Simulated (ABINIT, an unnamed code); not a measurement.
**A GW chain in ABINIT: Li2HN (Imm2)**

Aim: the G0W0 gap of Li2HN (Imm2) on LDA, step by step.

Main program and level: ABINIT 10.8.3; LDA and many-body steps on it, plane waves.

## Step 1: The starting structure

Symmetry: Imm2, No. 44, orthorhombic system. The conventional cell has a = 3.546 Å, b = 5.415 Å, c = 3.455 Å, α = 90.00°, β = 90.00°, γ = 90.00°. Nearest to Li lie 1 H at 1.82 Å and 3 N at 2.11 to 2.14 Å. Nearest to H lie 1 N at 1.03 Å and 2 Li at 1.82 Å. Nearest to N lie 1 H at 1.03 Å and 6 Li at 2.11 to 2.14 Å. Farther neighbours and most contacts between anions are not listed.

Structure file:

```cif
data_structure
_symmetry_space_group_name_H-M 'P 1'
_symmetry_Int_Tables_number 1
_cell_length_a 3.6686
_cell_length_b 3.6686
_cell_length_c 3.6686
_cell_angle_alpha 122.192
_cell_angle_beta 84.880
_cell_angle_gamma 123.814
_cell_volume 33.17
loop_
_atom_site_label
_atom_site_type_symbol
_atom_site_fract_x
_atom_site_fract_y
_atom_site_fract_z
_atom_site_occupancy
Li1 Li 0.80591 0.52204 0.28387 1
Li2 Li 0.23816 0.52204 0.71613 1
H3 H 0.23749 0.23749 0.00000 1
N4 N 0.93844 0.93844 0.00000 1
```

The cell and positions are those that the Materials Project relaxed with its own functionals (PBE, PBE+U or r2SCAN), kept fixed.

## Step 2: Ground state

This step: ABINIT 10.8.3; DFT, LDA, plane waves, norm-conserving pseudopotentials.

The ground-state density comes first.

run.abi reads:

```
acell 3*1.0 Angstrom
rprim 
  -1.773195000000 2.707375000000 1.727571000000
  1.773195000000 -2.707375000000 1.727571000000
  1.773195000000 2.707375000000 -1.727571000000
ntypat 3
znucl 3 1 7
natom 4
typat 1 1 2 3
xred 
  0.805913000000 0.522038000000 0.283875000000
  0.238163000000 0.522038000000 0.716125000000
  0.237489000000 0.237489000000 0.000000000000
  0.938435000000 0.938435000000 0.000000000000
pp_dirpath "pseudos"
pseudos "Li.upf, H.upf, N.upf"
ecut 36
ngkpt 8 8 8
nshiftk 1
shiftk 0 0 0
kptopt 1
chksymbreak 0
nband 12
occopt 1
tolvrs 1e-10
nstep 60
prtwf 0
optforces 0
optstress 0
indata_prefix "in"
outdata_prefix "out"
tmpdata_prefix "tmp"
```

Run with:

```bash
$ OMP_NUM_THREADS=1 mpirun -n 4 abinit run.abi > log
```

Numbers of over 12 decimals in the logs are rounded to 6 here.

Log:

```text
.Version 10.8.3 of ABINIT. v10.8.2 released Aug 2026.

 Symmetries : space group Im m 2 (# 44); Bravais oI (body-center ortho.)
================================================================================
 Values of the parameters that define the memory need of the present run
     intxc =       0    ionmov =       0      iscf =       7    lmnmax =       4
     lnmax =       4     mgfft =      40  mpssoang =       2    mqgrid =    3001
     natom =       4  nloc_mem =       1    nspden =       1   nspinor =       1
    nsppol =       1      nsym =       4    n1xccc =    2501    ntypat =       3
    occopt =       1   xclevel =       1
-    mband =          12        mffmem =           1         mkmem =          24
       mpw =        2335          nfft =       64000          nkpt =          95
================================================================================
  Rough estimation (10% accuracy) of disk space for files :
================================================================================

--------------------------------------------------------------------------------
------------- Echo of variables that govern the present computation ------------
--------------------------------------------------------------------------------
 -outvars: echo values of preprocessed input variables --------
            acell      1.8897261259E+00  1.8897261259E+00  1.8897261259E+00 Bohr

      chksymbreak           0
             ecut      3.60000000E+01 Hartree
-          fftalg         312

              ixc       -1012
              kpt      0.00000000E+00  0.00000000E+00  0.00000000E+00
                       1.25000000E-01  0.00000000E+00  0.00000000E+00
                       2.50000000E-01  0.00000000E+00  0.00000000E+00
                       3.75000000E-01  0.00000000E+00  0.00000000E+00
                       5.00000000E-01  0.00000000E+00  0.00000000E+00
                       0.00000000E+00  1.25000000E-01  0.00000000E+00
                       1.25000000E-01  1.25000000E-01  0.00000000E+00
                       2.50000000E-01  1.25000000E-01  0.00000000E+00
                       3.75000000E-01  1.25000000E-01  0.00000000E+00
   [... 39 further rows ...]
                      -2.50000000E-01  3.75000000E-01  1.25000000E-01
                      -1.25000000E-01  3.75000000E-01  1.25000000E-01
                       outvar_i_n : Printing only first  50 k-points.
         kptrlatt        8    0    0      0    8    0      0    0    8
          kptrlen      5.22341768E+01
P           mkmem          24
            natom           4
            nband          12
            ngfft          40      40      40
             nkpt          95
            nstep          60
             nsym           4
           ntypat           3
              occ      2.000000  2.000000  2.000000  2.000000  2.000000  2.000000
                       0.000000  0.000000  0.000000  0.000000  0.000000  0.000000
        optforces           0
        optstress           0
            prtwf           0
            rprim     -1.7731950000E+00  2.7073750000E+00  1.7275710000E+00
[...]
spgroup          44

           tolvrs      1.00000000E-10

             xred      8.0591300000E-01  5.2203800000E-01  2.8387500000E-01
[...]
znucl        3.00000    1.00000    7.00000

================================================================================

 chkinp: Checking input parameters for consistency.

================================================================================
== DATASET  1 ==================================================================
-   mpi_nproc: 4, omp_nthreads: 1 (-1 if OMP is not activated)

--- !DatasetInfo
iteration_state: {dtset: 1, }
dimensions: {natom: 4, nkpt: 95, mband: 12, nsppol: 1, nspinor: 1, nspden: 1, mpw: 2335, }
cutoff_energies: {ecut:  36.0, pawecutdg:  -1.0, }
electrons: {nelect:   1.20000000E+01, charge:   0.00000000E+00, occopt:   1.00000000E+00, tsmear:   1.00000000E-02, }

 Real(R)+Recip(G) space primitive vectors, cartesian coordinates (Bohr,Bohr^-1):
 R(1)= -3.3508529  5.1161973  3.2646361  G(1)=  0.0000000  0.0977288  0.1531564
 R(2)=  3.3508529 -5.1161973  3.2646361  G(2)=  0.1492157  0.0000000  0.1531564
 R(3)=  3.3508529  5.1161973 -3.2646361  G(3)=  0.1492157  0.0977288  0.0000000
 Unit cell volume ucvol=  2.2387078E+02 bohr^3
 Angles (23,13,12)=  1.22191906E+02  8.48796361E+01  1.23813512E+02 degrees

 getcut: wavevector=  0.0000  0.0000  0.0000  ngfft=  40  40  40
         ecut(hartree)=     36.000   => boxcut(ratio)=   2.13666

--- Pseudopotential description ------------------------------------------------
- Li Generated using ONCVPSP code by D. R. Hamann
-  3.00000   3.00000  180309                  znucl, zion, pspdat
12 -1012 1 -1 1944                            pspcod,pspxc,lmax,lloc,mmax
     nproj     2     2
  pspatm : epsatm=    2.61415252
         --- l  ekb(1:nproj) -->
[...]
pspatm: atomic psp has been read  and splines computed

- H Generated using ONCVPSP code by D. R. Hamann
-  1.00000   1.00000  180309                  znucl, zion, pspdat
12 -1012 1 -1 1180                            pspcod,pspxc,lmax,lloc,mmax
     nproj     2     1
  pspatm : epsatm=    0.35439867
         --- l  ekb(1:nproj) -->
[...]
1   -0.275071
 pspatm: atomic psp has been read  and splines computed

- N Generated using ONCVPSP code by D. R. Hamann
-  7.00000   5.00000  180309                  znucl, zion, pspdat
12 -1012 1 -1 1058                            pspcod,pspxc,lmax,lloc,mmax
     nproj     2     2
  pspatm : epsatm=    5.30777321
         --- l  ekb(1:nproj) -->
[...]
pspatm: atomic psp has been read  and splines computed

   1.30685723E+02                                ecore*ucvol(ha*bohr**3)
--------------------------------------------------------------------------------

_setup2: Arith. and geom. avg. npw (full set) are    2309.572    2309.559

================================================================================

--- !BeginCycle
iteration_state: {dtset: 1, }
solver: {iscf: 7, nstep: 60, nline: 4, wfoptalg: 0, }
tolerances: {tolvrs: 1.00E-10, }

     iter   Etot(hartree)      deltaE(h)  residm     vres2
 ETOT  1  -25.062017356205    -2.506E+01 6.841E-02 9.372E+02
 ETOT  2  -25.025010640858     3.701E-02 2.338E-02 1.035E+03
 ETOT  3  -25.244211827610    -2.192E-01 4.931E-03 1.186E+01
 ETOT  4  -25.246284722479    -2.073E-03 9.821E-04 1.757E-01
 ETOT  5  -25.246317795882    -3.307E-05 2.111E-04 3.296E-03
 ETOT  6  -25.246318044088    -2.482E-07 4.401E-04 6.483E-04
 ETOT  7  -25.246318111588    -6.750E-08 7.285E-05 2.345E-06
 ETOT  8  -25.246318111793    -2.051E-10 1.509E-04 1.049E-07
 ETOT  9  -25.246318111814    -2.116E-11 2.476E-05 5.951E-09
 ETOT 10  -25.246318111815    -1.538E-12 3.848E-05 2.776E-10
 ETOT 11  -25.246318111815     2.203E-13 9.234E-06 1.783E-13

 At SCF step   11       vres2   =  1.78E-13 < tolvrs=  1.00E-10 =>converged.

--- !ResultsGS
iteration_state: {dtset: 1, }
comment   : Summary of ground state results
lattice_vectors:
- [ -3.3508529,   5.1161973,   3.2646361, ]
- [  3.3508529,  -5.1161973,   3.2646361, ]
- [  3.3508529,   5.1161973,  -3.2646361, ]
lattice_lengths: [   6.93264,    6.93264,    6.93264, ]
lattice_angles: [122.192,  84.880, 123.814, ] # degrees, (23, 13, 12)
lattice_volume:   2.2387078E+02
convergence: {deltae:  2.203E-13, res2:  1.783E-13, residm:  9.234E-06, diffor:  0.000E+00, }
etotal    :  -2.52463181E+01
entropy   :   0.00000000E+00
fermie    :   4.23953738E-02
cartesian_stress_tensor: null
pressure_GPa: null
xred      :
- [  8.0591E-01,   5.2204E-01,   2.8388E-01, Li]
- [  2.3816E-01,   5.2204E-01,   7.1613E-01, Li]
- [  2.3749E-01,   2.3749E-01,   1.0518E-18,  H]
- [  9.3844E-01,   9.3844E-01,   3.7591E-17,  N]
cartesian_forces: null
force_length_stats: {min: null, max: null, mean: null, }

 Integrated electronic density in atomic spheres:
 ------------------------------------------------
 Atom  Sphere_radius  Integrated_density
[...]
4        2.00000          5.18571585
================================================================================

 ----iterations are completed or convergence reached----

 Mean square residual over all n,k,spin=   91.371E-10; max=  92.342E-07
 reduced coordinates (array xred) for    4 atoms
       0.805913000000      0.522038000000      0.283875000000
       0.238163000000      0.522038000000      0.716125000000
       0.237489000000      0.237489000000      0.000000000000
       0.938435000000      0.938435000000      0.000000000000
 rms dE/dt=  0.0000E+00; max dE/dt=  0.0000E+00; dE/dt below (all hartree)
    1       0.000000000000      0.000000000000      0.000000000000
    2       0.000000000000      0.000000000000      0.000000000000
    3       0.000000000000      0.000000000000      0.000000000000
    4       0.000000000000      0.000000000000      0.000000000000

 cartesian coordinates (angstrom) at end:
    1     -0.000000     1.537112     1.803715
    2      1.773195     1.170263     0.076144
    3     -0.000000     0.000000     0.820558
    4      0.000000     0.000000     3.242426
 length scales=  1.889726125908  1.889726125908  1.889726125908 bohr
              =  1.000000000000  1.000000000000  1.000000000000 angstroms
 prteigrs : about to open file out_EIG
 Fermi (or HOMO) energy (hartree) =   0.04240   Average Vxc (hartree)=  -0.34860
 Eigenvalues (hartree) for nkpt=  95  k points:
 kpt#   1, nband= 12, wtk=  0.00195, kpt=  0.0000  0.0000  0.0000 (reduced coord)
  -1.55230   -1.54600   -0.46840   -0.06292    0.04134    0.04240    0.14718    0.30032
   0.34423    0.35601    0.51723    0.52309
 prteigrs : prtvol=0 or 1, do not print more k-points.

--- !EnergyTerms
iteration_state     : {dtset: 1, }
comment             : Components of total free energy in Hartree
kinetic             :  1.79659537264193E+01
hartree             :  5.95182116988769E+00
xc                  : -6.61675496037397E+00
Ewald energy        : -1.40054387114536E+01
psp_core            :  5.83755162150788E-01
local_psp           : -1.89712608495539E+01
non_local_psp       : -1.01543936488914E+01
total_energy        : -2.52463181118151E+01
total_energy_eV     : -6.86987313429506E+02
band_energy         : -7.34716798291877E+00

== END DATASET(S) ==============================================================
================================================================================

 -outvars: echo values of variables after computation  --------
           etotal     -2.5246318112E+01
            nband          12
             nkpt          95
          spgroup          44
 [... the other variables as echoed above ...]

 Calculation completed.
```

Wall time 29 s (4 MPI ranks of Arm Neoverse V1, shared host); peak memory 0.32 GiB.

Numbers from this step:

- total energy: -686.9873 eV
- gap: 2.660 eV
- k of the valence top: 0, 0, 0
- k of the conduction bottom: 0.5, 0.5, 0.5
- least direct gap: 2.851 eV

The gap is indirect, with the least direct gap 0.19 eV higher.

(Continued in part 2 of 3.)

[Paths, hosts, dates, memory and timing lines, banners, echoed tables and standing remarks are left out of the program output.]

[Logs are printed without paths, hosts, clocks, repeated set-up lines and the standing remarks that a program may print on its own settings, such as how far it seeks lower states.]

[Runs of the session that timed out or met a known fault of the program may be left out.]

[Hosts, paths, dates, database ids (printed as entryN), source tags and the programs' standing remarks are cut or masked in the printed files.]

[G0W0 gaps are taken among the corrected bands and points alone; a level outside them can change the order at an edge.]

[Where the unnamed code stands beside ABINIT at settings called matched, ABINIT's density can come from a denser mesh and the files from another edition; pairs whose starting gaps differed by over 0.03 eV were left out, so agreement reads better than it is.]
